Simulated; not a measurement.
## Te2Mo (layers cut from the bulk crystal): band edges against the vacuum level

How far do hybrids and GW move each band edge of Te2Mo (layers cut from the bulk crystal) on an absolute scale?

Program: an electronic-structure code. Level of theory: density functionals and G0W0, plane waves, PAW, Coulomb interaction cut off across the vacuum. Results are calculated unless marked as measured.

## 1. Set-up

The cell holds 6 atoms: 4 Te and 2 Mo. Cell: a = 3.439 Å, b = 3.439 Å, c = 43.800 Å, α = 90.0°, β = 90.0°, γ = 120.0°. It derives from Te2Mo. Regions: layer 1, 3 atoms (2 Te and 1 Mo); layer 2, 3 atoms (2 Te and 1 Mo). Vacuum lies along c.

The structure was relaxed with PBEsol-D3(BJ). In the band run's own cell and settings the largest force is 0.12 eV/Å. The runs that relaxed it are not among those shown. Spin-orbit coupling is left out unless a step names it. The default PAW set here is soft_2. Its files were made with PBE. The Coulomb interaction is cut off across the vacuum.

## 2. PBEsol, 6×6×1 mesh

The cheap functional maps the bands first; the places of the edges decide which points the dearer methods must see.

This step: DFT, PBEsol, plane waves, PAW.

input.yaml

```yaml
crystal:
  lattice:
    - [3.4389077306, 0.0, 0.0]
    - [-1.7194538653, 2.978181456, 0.0]
    - [0.0, 0.0, 43.8]
  atoms:
    - { symbol: Te, position: [0.3333333333, 0.6666666667, 0.3824180727] }
    - { symbol: Mo, position: [0.6666666667, 0.3333333333, 0.4238418147] }
    - { symbol: Te, position: [0.3333333333, 0.6666666667, 0.4653490213] }
    - { symbol: Te, position: [0.6666666667, 0.3333333333, 0.5346509787] }
    - { symbol: Mo, position: [0.3333333333, 0.6666666667, 0.5761581853] }
    - { symbol: Te, position: [0.6666666667, 0.3333333333, 0.6175819273] }
  periodic: [true, true, false]
kpoints:
  mp_grid: { grid: [6, 6, 1] }
  band_path:
    path:
      - [0, 0, 0]
      - [0.5, 0, 0]
      - [0.3333333333333, 0.3333333333333, 0]
      - [0, 0, 0]
    npoints: 6
hamiltonian:
  xc: pbesol
scf:
  occupations: { method: fermi_dirac, width: 0.02 }
  n_extra_bands: 6
output:
  eigenvalues: true
  forces: true
  stress: true
```

Started as:

```bash
$ dft run input.yaml --threads 32 --pin off --max-ram 129024MiB --backend cuda --events-out ev --progress --plain --runs-dir out --devices 1 --max-vram 157GiB  # rebuilt from the run's record
```

Numbers of over 12 decimals in the logs are rounded to 6 here.

Log:

```text
scf.n_extra_bands = 6 over 46 filled bands (N_el = 92.0): the run solves 52 bands
GPUs: using 1 of 1 available (devices: 1).
Engine: dft, aarch64-unknown-linux-gnu
Pseudopotentials: kind: paw
Pseudopotential: Te, paw, valence charge 16, recommended cutoff 420 eV (normal), Te.paw
Pseudopotential: Mo, paw, valence charge 14, recommended cutoff 420 eV (normal), Mo.paw
Functional definition: PBEsol
  exchange = pbesol_x
  correlation = pbesol_c
device memory: the entry about to start is reckoned to put 12.7 GiB on a device that reports 182.5 GiB free (of which the cap on the GPU budget leaves the run 157.0 GiB)
GPU FFT provider: cuFFT
GPU libraries: cuBLAS 13.8.1, cuFFT 12.4.0, cuSOLVER 12.3.2
GPU matrix products: emulated (plane waves: as basis.precision tells), large ones in fixed point in workspaces of 1.00 GiB
Crystal: 6 atoms, lattice volume = 448.586 Å³
Basis set: ecut = 420 eV, 8715 PW (Γ), exchange–correlation on 48×48×600 points (8 copies of the dense FFT grid, shifted against one another)
Bands: 52, of which v1, the nominal top of the filled ones, is band 46 counted from 1 (45 counted from 0)
Symmetry: 12 space group operations
Space group: P-3m1 (ITA 164), of the structure as read, at distance tolerance 7.7e-5 Å
k-points: 7 of 36
Non-local potential: Te, projectors of the file, l = 0: 2, l = 1: 2, l = 2: 2, l = 3: 2
Non-local potential: Mo, projectors of the file, l = 0: 3, l = 1: 2, l = 2: 2, l = 3: 1
PAW form: soft (Blöchl's): semilocal exchange-correlation on the pseudo side does not see the compensation charge
PAW frozen core: Te, regenerated for the run's functional, and the local potential with it (the file was generated under x = pbe(κ = 0.804, μ = 0.219515), c = pbe(β = 0.066725))
PAW frozen core: Mo, regenerated for the run's functional, and the local potential with it (the file was generated under x = pbe(κ = 0.804, μ = 0.219515), c = pbe(β = 0.066725))
PAW one-centre angular grid: Te, 590 points (default); XC on 64 Gauss nodes
PAW one-centre angular grid: Mo, 590 points (default); XC on 64 Gauss nodes
Initial density: superposition of atomic densities (neutral atoms: chi_scale 0, normalization atom), corrected by the library's trained network
Initial wavefunctions: pseudopotential atomic-orbital guess
GPU buffer pool allocated for 172800 grid points (all kernels)
GPU transforms: local potential and band sums: pruned to the plane-wave sphere, on 24×24×300
Functional: x = pbesol(κ = 0.804, μ = 0.123457), c = pbesol(β = 0.046)
SCF iter   1: F=—  HF=-37402.568544 eV  |F-HF|=—  |Δ(HF+E_count)|=         —  Δρ=3.48e-3  dr2=1.16e-1  ethr=1.77e-3  ⟨swp⟩=15.6  Hψ=2245  notcnv=0
preconditioner: auto → Resta (q_TF=auto, 2.095 Å⁻¹)  ε∞=3.5  [insulator: Δε(μ)=0.711 eV  Ē_g=6.642 eV  σ=0.020 eV  W_gap=1.00  n_scr=28 (ndim 8)  ℏωp=10.5 eV  f_vac=0.675  D(μ)=0.00/eV (n_scr^D=0)  ε∞_Penn≈3.5  vacuum switching on, ρ_ref=3.2e-3 e/Å³]
SCF iter   2: F=—  HF=-37402.568339 eV  |F-HF|=—  |Δ(HF+E_count)|=   2.05e-4  Δρ=2.14e-3  dr2=1.36e-1  ethr=1.26e-4  ⟨swp⟩=4.4  Hψ=777  notcnv=0  defer=10
SCF iter   3: F=—  HF=-37402.559938 eV  |F-HF|=—  |Δ(HF+E_count)|=   8.40e-3  Δρ=1.21e-3  dr2=6.68e-3  ethr=1.26e-4  ⟨swp⟩=3.0  Hψ=538  notcnv=0  defer=10
SCF iter   4: F=—  HF=-37402.560983 eV  |F-HF|=—  |Δ(HF+E_count)|=   1.05e-3  Δρ=2.48e-4  dr2=1.67e-4  ethr=7.26e-6  ⟨swp⟩=3.4  Hψ=649  notcnv=0  defer=10
SCF iter   5: F=—  HF=-37402.560900 eV  |F-HF|=—  |Δ(HF+E_count)|=   8.38e-5  Δρ=4.80e-5  dr2=2.33e-5  ethr=1.82e-7  ⟨swp⟩=4.3  Hψ=896  notcnv=0  defer=10
SCF iter   6: F=—  HF=-37402.561593 eV  |F-HF|=—  |Δ(HF+E_count)|=   6.94e-4  Δρ=3.03e-5  dr2=1.54e-5  ethr=2.53e-8  ⟨swp⟩=4.1  Hψ=822  notcnv=0  defer=10
SCF iter   7: F=—  HF=-37402.561594 eV  |F-HF|=—  |Δ(HF+E_count)|=   3.82e-7  Δρ=2.63e-5  dr2=1.19e-5  ethr=1.67e-8  ⟨swp⟩=2.9  Hψ=507  notcnv=0  defer=10
SCF iter   8: F=—  HF=-37402.561593 eV  |F-HF|=—  |Δ(HF+E_count)|=   7.60e-7  Δρ=6.88e-6  dr2=7.33e-7  ethr=1.29e-8  ⟨swp⟩=2.7  Hψ=500  notcnv=0  defer=10
SCF iter   9: F=—  HF=-37402.561593 eV  |F-HF|=—  |Δ(HF+E_count)|=   1.23e-7  Δρ=4.42e-6  dr2=2.84e-7  ethr=7.97e-10  ⟨swp⟩=3.3  Hψ=609  notcnv=0  defer=10
SCF iter  10: F=-37402.561593 eV  HF=-37402.561593 eV  |F-HF|=9.90e-9  |Δ(HF+E_count)|=   3.84e-8  Δρ=6.25e-7  dr2=5.26e-9  ethr=1.09e-10  ⟨swp⟩=14.7  Hψ=1989  notcnv=0
SCF 1 converged in 10 iterations: F = -37402.561593 eV  dr2 = 5.26e-9
[...]
device memory: the entry about to start is reckoned to put 4.1 GiB on a device that reports 182.5 GiB free (of which the cap on the GPU budget leaves the run 157.0 GiB)
NSCF: frozen V_eff on 19 k-points, pencils in batches of 32, up to order 232
SCF converged after 10 iterations
Free energy (F): -37402.561593 eV
Harris-Foulkes:  -37402.561593 eV  (|F-HF|=9.90e-9)
Internal energy: -37402.561593 eV  (E = F + TS)
E sigma→0 (E₀):  -37402.561593 eV
Fermi energy:    -4.225872 eV
--- Per-component energies (eV) ---
  E_band       = -2725.489938
  E_kinetic    = 1616.026399
  E_local      = -506846.826405  (includes V_loc(G=0)·N_el)
  E_nonlocal   = -938.904373
  E_hartree    = 253069.102296
  E_xc         = -862.735657
  E_vxc        = -879.529994  (∫ρ·V_xc dr)
  E_paw        = -24628.899416  (= ΣΔE_a)
  E_vpaw       = -1814.421954  (= ΣTr[D̂ρ^β])
  E_aug_tail   = -0.000620  (compensation charges beyond the density's cutoff)
  E_ewald      = 241187.758324
  E_core_change = 1.917859  (= ΣΔE_core)
  E_smearing   = -0.000000  (= −TS)
  E_closure    = -0.000000  (closes the sum)
  Σ components = -37402.561593   (vs F -37402.561593, Δ=0.00e0)
--- Forces (eV/Å), atoms counted from 1 ---
  atom   1  Te     0.00000000    -0.00000000    -0.11754624
  atom   2  Mo     0.00000000     0.00000000    -0.08534683
  atom   3  Te     0.00000000    -0.00000000    -0.03940940
  atom   4  Te     0.00000000     0.00000000     0.03940940
  atom   5  Mo     0.00000000    -0.00000000     0.08534683
  atom   6  Te    -0.00000000     0.00000000     0.11754624
  max |Σ_I F_I| component: 2.78e-17 eV/Å
--- 2D stress c σ (N/m, compression-positive) ---
        4.502576       0.000000       0.000000
       -0.000000       4.502576       0.000000
        0.000000       0.000000       0.000000
  P = ½ c Tr σ = 4.5026 N/m
--- Band table (eV; the first three rows and the last of 7) ---
[... rows of the band table ...]
  ° read free of the cell's end (the report's vacuum.weakly_bound_levels)
```

Elapsed: 1.7 s, on 1 × NVIDIA GB200 with 32 threads of Arm Neoverse V2, shared host; peak memory 1.2 GiB.

Reading the cycles: dr2 is the Hartree energy of the density residual (eV), the measure of convergence; HF is the Harris–Foulkes estimate of the energy, which meets the free energy F at convergence.

Numbers from this step:

```
filled bands                    : 46
gap                             : 0.7385 eV
valence top at                  : Γ
conduction bottom at            : k = (0.222, 0.222, 0.000)
least direct gap                : 1.260 eV
cell height                     : 43.8 Å
thickness between outer atoms   : 10.30 Å
ionisation potential (top face) : 4.585 eV
electron affinity (top face)    : 3.846 eV
```

The gap is indirect, with the least direct gap 0.52 eV higher.

## 3. r2SCAN, 6×6×1 mesh

The meta-GGA depends on the orbitals through the kinetic-energy density, which usually opens the gap somewhat.

This step: DFT, r2SCAN, plane waves, PAW.

Changes to input.yaml since step 2:

```diff
@@ -17,11 +17,11 @@
     path:
-      - [0, 0, 0]
-      - [0.5, 0, 0]
-      - [0.3333333333333, 0.3333333333333, 0]
-      - [0, 0, 0]
-    npoints: 6
+      - [0.0, 0.0, 0.0]
+      - [0.5, 0.0, 0.0]
+      - [0.3333333333, 0.3333333333, 0.0]
+      - [0.2222222222, 0.2222222222, 0.0]
+    npoints: 1
 hamiltonian:
-  xc: pbesol
+  xc: r2scan
 scf:
-  occupations: { method: fermi_dirac, width: 0.02 }
+  occupations: { method: fixed }
   n_extra_bands: 6
```

Log:

```text
[...]
GPUs: using 1 of 1 available (devices: 1).
[...]
GPU FFT provider: cuFFT
GPU libraries: cuBLAS 13.8.1, cuFFT 12.4.0, cuSOLVER 12.3.2
[...]
Crystal: 6 atoms, lattice volume = 448.586 Å³
Basis set: ecut = 500 eV, 11427 PW (Γ), exchange–correlation on 108×108×1280 points (64 copies of the dense FFT grid, shifted against one another)
Bands: 52, of which v1, the nominal top of the filled ones, is band 46 counted from 1 (45 counted from 0)
Symmetry: 12 space group operations
[...]
k-points: 7 of 36
[...]
GPU buffer pool allocated for 233280 grid points (all kernels)
GPU transforms: local potential: pruned to the plane-wave sphere, on 25×25×320; band sums: pruned to the plane-wave sphere, on 27×27×320
[...]
SCF iter   1: F=—  HF=-37915.824887 eV  |F-HF|=—  |Δ(HF+E_count)|=         —  Δρ=4.77e-3  dr2=2.42e-1  dr2_τ=3.70e-2  ethr=1.77e-3  ⟨swp⟩=7.1  Hψ=1715  notcnv=0  defer=25
[...]
SCF iter   9: F=-37915.899153 eV  HF=-37915.899153 eV  |F-HF|=1.18e-9  |Δ(HF+E_count)|=   3.73e-7  Δρ=3.33e-6  dr2=4.57e-8  dr2_τ=3.20e-9  ethr=1.09e-10  ⟨swp⟩=21.7  Hψ=2784  notcnv=0
SCF 1 converged in 9 iterations: F = -37915.899153 eV  dr2 = 4.57e-8
[...]
NSCF: frozen V_eff on 4 k-points
SCF converged after 9 iterations
Free energy (F): -37915.899153 eV
[...]
Internal energy: -37915.899153 eV  (E = F + TS)
E sigma→0 (E₀):  -37915.899153 eV
Fermi energy:    -4.669951 eV
[...]
--- Forces (eV/Å), atoms counted from 1 ---
  atom   1  Te     0.00000000    -0.00000000    -0.28691137
  atom   2  Mo     0.00000000     0.00000000    -0.09249195
  atom   3  Te     0.00000000    -0.00000000    -0.13512664
  atom   4  Te     0.00000000     0.00000000     0.13512664
  atom   5  Mo     0.00000000    -0.00000000     0.09249195
  atom   6  Te    -0.00000000     0.00000000     0.28691137
  max |Σ_I F_I| component: 3.47e-18 eV/Å
--- 2D stress c σ (N/m, compression-positive) ---
       10.405209       0.000000       0.000000
       -0.000000      10.405209       0.000000
        0.000000       0.000000       0.000000
  P = ½ c Tr σ = 10.4052 N/m
--- Band table (eV; the first three rows and the last of 7) ---
[... rows of the band table ...]
  ° read free of the cell's end (the report's vacuum.weakly_bound_levels)
```

Wall time 1.8 s (1 × NVIDIA GB200 with 32 threads); peak memory 1.7 GiB.

This step gave:

- gap: 0.8786 eV
- valence top at: Γ
- conduction bottom at: k = (0.222, 0.222, 0.000)
- least direct gap: 1.354 eV
- cell height: 43.8 Å
- thickness between outer atoms: 10.30 Å
- ionisation potential (top face): 4.670 eV
- electron affinity (top face): 3.791 eV

The gap stands +0.14 eV against PBEsol.

## 4. HSE06, 6×6×1 mesh

HSE06 mixes in a quarter of exact exchange at short range. Exchange couples all pairs of k points, which makes a full band path dear, so levels are read on the mesh and at chosen points.

This step: DFT, HSE06, plane waves, PAW.

Changes to input.yaml since step 3:

```diff
@@ -23,3 +23,3 @@
 hamiltonian:
-  xc: r2scan
+  xc: hse06
 scf:
@@ -29,3 +29 @@
   eigenvalues: true
-  forces: true
-  stress: true
```

Log:

```text
[...]
GPUs: using 1 of 1 available (devices: 1).
[...]
davidson cushion auto → on  (no smearing: the cushion is to keep the highest requested band from converging to the state above it; pin scf.eigensolver.cushion to override)
[...]
GPU FFT provider: cuFFT
GPU libraries: cuBLAS 13.8.1, cuFFT 12.4.0, cuSOLVER 12.3.2
[...]
Crystal: 6 atoms, lattice volume = 448.586 Å³
Basis set: ecut = 420 eV, 8715 PW (Γ)
[...]
Free energy (F): -37854.967112 eV
Frozen-core exchange: fock
[...]
Internal energy: -37854.967112 eV  (E = F + TS)
E sigma→0 (E₀):  -37854.967112 eV
Fermi energy:    -4.829197 eV
[...]
--- Band table (eV; the first three rows and the last of 7) ---
[... rows of the band table ...]
  the weakly bound empty levels are not read free of the cell's end (exact_exchange)
```

Elapsed: 6.9 s, on 1 × NVIDIA GB200 with 32 threads; peak memory 2.7 GiB; 51 s of CPU time.

Numbers from this step:

```
gap                             : 1.146 eV
valence top at                  : Γ
conduction bottom at            : k = (0.222, 0.222, 0.000)
least direct gap                : 1.724 eV
ionisation potential (top face) : 4.829 eV
electron affinity (top face)    : 3.683 eV
```

The gap stands +0.41 eV against PBEsol.

## 5. G0W0@PBEsol, 461 bands, 9×9×1 mesh

G0W0 replaces the xc potential by the self-energy, built once from these orbitals. Only a window of levels is corrected, while the sums run over the empty bands that the input names.

This step: G0W0 on PBEsol, plane waves, PAW.

Changes to input.yaml since step 4:

```diff
@@ -14,16 +14,12 @@
 kpoints:
-  mp_grid: { grid: [6, 6, 1] }
-  band_path:
-    path:
-      - [0.0, 0.0, 0.0]
-      - [0.5, 0.0, 0.0]
-      - [0.3333333333, 0.3333333333, 0.0]
-      - [0.2222222222, 0.2222222222, 0.0]
-    npoints: 1
+  mp_grid: { grid: [9, 9, 1] }
 hamiltonian:
-  xc: hse06
+  xc: pbesol
 scf:
   occupations: { method: fixed }
-  n_extra_bands: 6
-output:
-  eigenvalues: true
+gw:
+  n_empty_bands: 415
+  ecut_chi: 55
+  qp_bands: [v2, c2]
+  qp_kpoints: band_edges
+  screening: { model: contour_deformation }
```

Log:

```text
GPUs: using 1 of 1 available (devices: 1).
[...]
GPU FFT provider: cuFFT
GPU libraries: cuBLAS 13.8.1, cuFFT 12.4.0, cuSOLVER 12.3.2
[...]
Crystal: 6 atoms, lattice volume = 448.586 Å³
Basis set: ecut = 420 eV, 8715 PW (Γ)
Bands: 56, of which v1, the nominal top of the filled ones, is band 46 counted from 1 (45 counted from 0)
Symmetry: 12 space group operations
[...]
k-points: 12 of 81
[...]
1    48     -2.1407   -12.6463    -3.7059   -17.0139  0.7208    -1.4607    -1.4789  root
[...]
11    45     -5.0427   -17.6746     0.5288   -17.4469  0.7147    -4.7434    -4.7416  root
    11    46     -4.8132   -18.1864     0.3846   -18.1611  0.7147    -4.4563    -4.4540  root
    11    47     -3.5512   -15.3821    -3.6912   -19.8546  0.7088    -2.7480    -2.7699  root
    11    48     -3.5512   -15.3821    -3.6912   -19.8546  0.7088    -2.7480    -2.7699  root
[key lines of the parts left out:]
SCF converged after 9 iterations
Free energy (F): -37402.562163 eV
Fermi energy:    -4.585240 eV
```

It took 19 s on 1 × NVIDIA GB200 with 32 threads; peak memory 2.9 GiB; 72 s of CPU time.

This step gave:

```
bands summed                                 : 461
plane waves in the screening matrix          : 413
G0W0 gap on the mesh                         : 1.118 eV
k of the valence top                         : 0, 0, 0
k of the conduction bottom                   : 0.2222, 0.2222, 0
starting gap on the mesh                     : 0.7371 eV
least direct G0W0 gap on the computed points : 1.684 eV
```

The gap on the mesh goes from 0.74 eV to 1.12 eV, a correction of +0.38 eV. Between the two edge states, bare exchange in place of the xc potential would open the gap by 4.19 eV, and correlation takes back 3.81 eV.

## 6. G0W0@PBEsol, 1064 bands, 9×9×1 mesh

Bands and screening cutoff are moved together, since each hides the error of the other.

Changes to input.yaml since step 5:

```diff
@@ -19,5 +19,6 @@
   occupations: { method: fixed }
+  convergence: { dr2_threshold: 1.0e-10 }
 gw:
-  n_empty_bands: 415
-  ecut_chi: 55
+  n_empty_bands: 1018
+  ecut_chi: 100.0
   qp_bands: [v2, c2]
```

Log:

```text
GPUs: using 1 of 1 available (devices: 1).
[...]
Crystal: 6 atoms, lattice volume = 448.586 Å³
Basis set: ecut = 420 eV, 8715 PW (Γ)
Bands: 56, of which v1, the nominal top of the filled ones, is band 46 counted from 1 (45 counted from 0)
Symmetry: 12 space group operations
[...]
k-points: 12 of 81
[...]
1    48     -2.1403   -12.6463    -4.0076   -17.0139  0.7156    -1.7754    -1.7803  root
[...]
11    45     -5.0422   -17.6747     0.2872   -17.4469  0.7093    -4.9828    -4.9827  root
    11    46     -4.8128   -18.1864     0.1210   -18.1610  0.7089    -4.7173    -4.7170  root
    11    47     -3.5508   -15.3821    -3.9577   -19.8546  0.7020    -3.0276    -3.0361  root
    11    48     -3.5508   -15.3821    -3.9577   -19.8546  0.7020    -3.0276    -3.0361  root
[key lines of the parts left out:]
SCF converged after 13 iterations
Free energy (F): -37402.562163 eV
Fermi energy:    -4.584793 eV
```

Run time: 56 s. Hardware: 1 × NVIDIA GB200 with 32 threads; peak memory 5.6 GiB; 3.4 min of CPU time.

This step gave:

```yaml
bands_summed: 1064
plane_waves_in_the_screening_matrix: 1013
g0w0_gap_on_the_mesh: 1.197 eV
k_of_the_valence_top: 0, 0, 0
k_of_the_conduction_bottom: 0.2222, 0.2222, 0
starting_gap_on_the_mesh: 0.7370 eV
least_direct_g0w0_gap_on_the_computed_points: 1.681 eV
```

Against the run with 9×9×1 mesh, 415 empty bands, screening to 55 eV, the gap moves by +0.08 eV.

## 7. Edges on one scale

Energies in eV below the vacuum level of the top face. Times are wall times on 1 × NVIDIA GB200 with 32 threads of Arm Neoverse V2, shared host, good to a factor of about two.

| level | mesh | ionisation potential | electron affinity | difference | time |
| --- | --- | --- | --- | --- | --- |
| PBEsol | 6×6×1 | 4.58 | 3.85 | 0.74 | 1.7 s |
| r2SCAN | 6×6×1 | 4.67 | 3.79 | 0.88 | 1.8 s |
| HSE06 | 6×6×1 | 4.83 | 3.68 | 1.15 | 6.9 s |
| G0W0@PBEsol, 461 bands | 9×9×1 | 4.31 | 3.19 | 1.12 | 19 s |
| G0W0@PBEsol, 1064 bands | 9×9×1 | 4.63 | 3.43 | 1.20 | 56 s |

## 8. Results

```json
{
  "PBEsol": "IP 4.58 eV, EA 3.85 eV",
  "r2SCAN": "IP 4.67 eV, EA 3.79 eV",
  "HSE06": "IP 4.83 eV, EA 3.68 eV",
  "G0W0@PBEsol, 1064 bands (short of the band limit)": "IP 4.63 eV, EA 3.43 eV",
  "estimated G0W0 limit": "IP 4.87 eV, EA 3.62 eV",
  "known limits": "not at the basis limit; coarse mesh for a sheet; no spin-orbit coupling"
}
```

**Reading.** From 461 to 1064 bands the ionisation potential grows by +0.32 eV while the gap changes by +0.08 eV. A line in one over the bands estimates limits of 4.87 eV and 3.62 eV. Against PBEsol, G0W0 at that limit moves the valence edge by −0.29 eV and the conduction edge by +0.23 eV. Absolute G0W0 levels, the valence edge above all, usually converge more slowly with bands than the gap, and all values hold for this one mesh. The mesh in the plane is coarse for a sheet; gap and any exciton binding can still move on denser ones. The many-body steps are scalar-relativistic: spin-orbit coupling is not in them.

[Paths, hosts, dates, memory and timing lines, banners, echoed tables and standing remarks are left out of the program output.]

[Logs are printed without paths, hosts, clocks, repeated set-up lines and the standing remarks that a program may print on its own settings, such as how far it seeks lower states.]

[Runs of the session that timed out or met a known fault of the program may be left out.]

[Cells called generated may have been cut or substituted from an entry of the Crystallography Open Database or the Materials Project.]

[Hosts, paths, dates, database ids (printed as entryN), source tags and the programs' standing remarks are cut or masked in the printed files.]
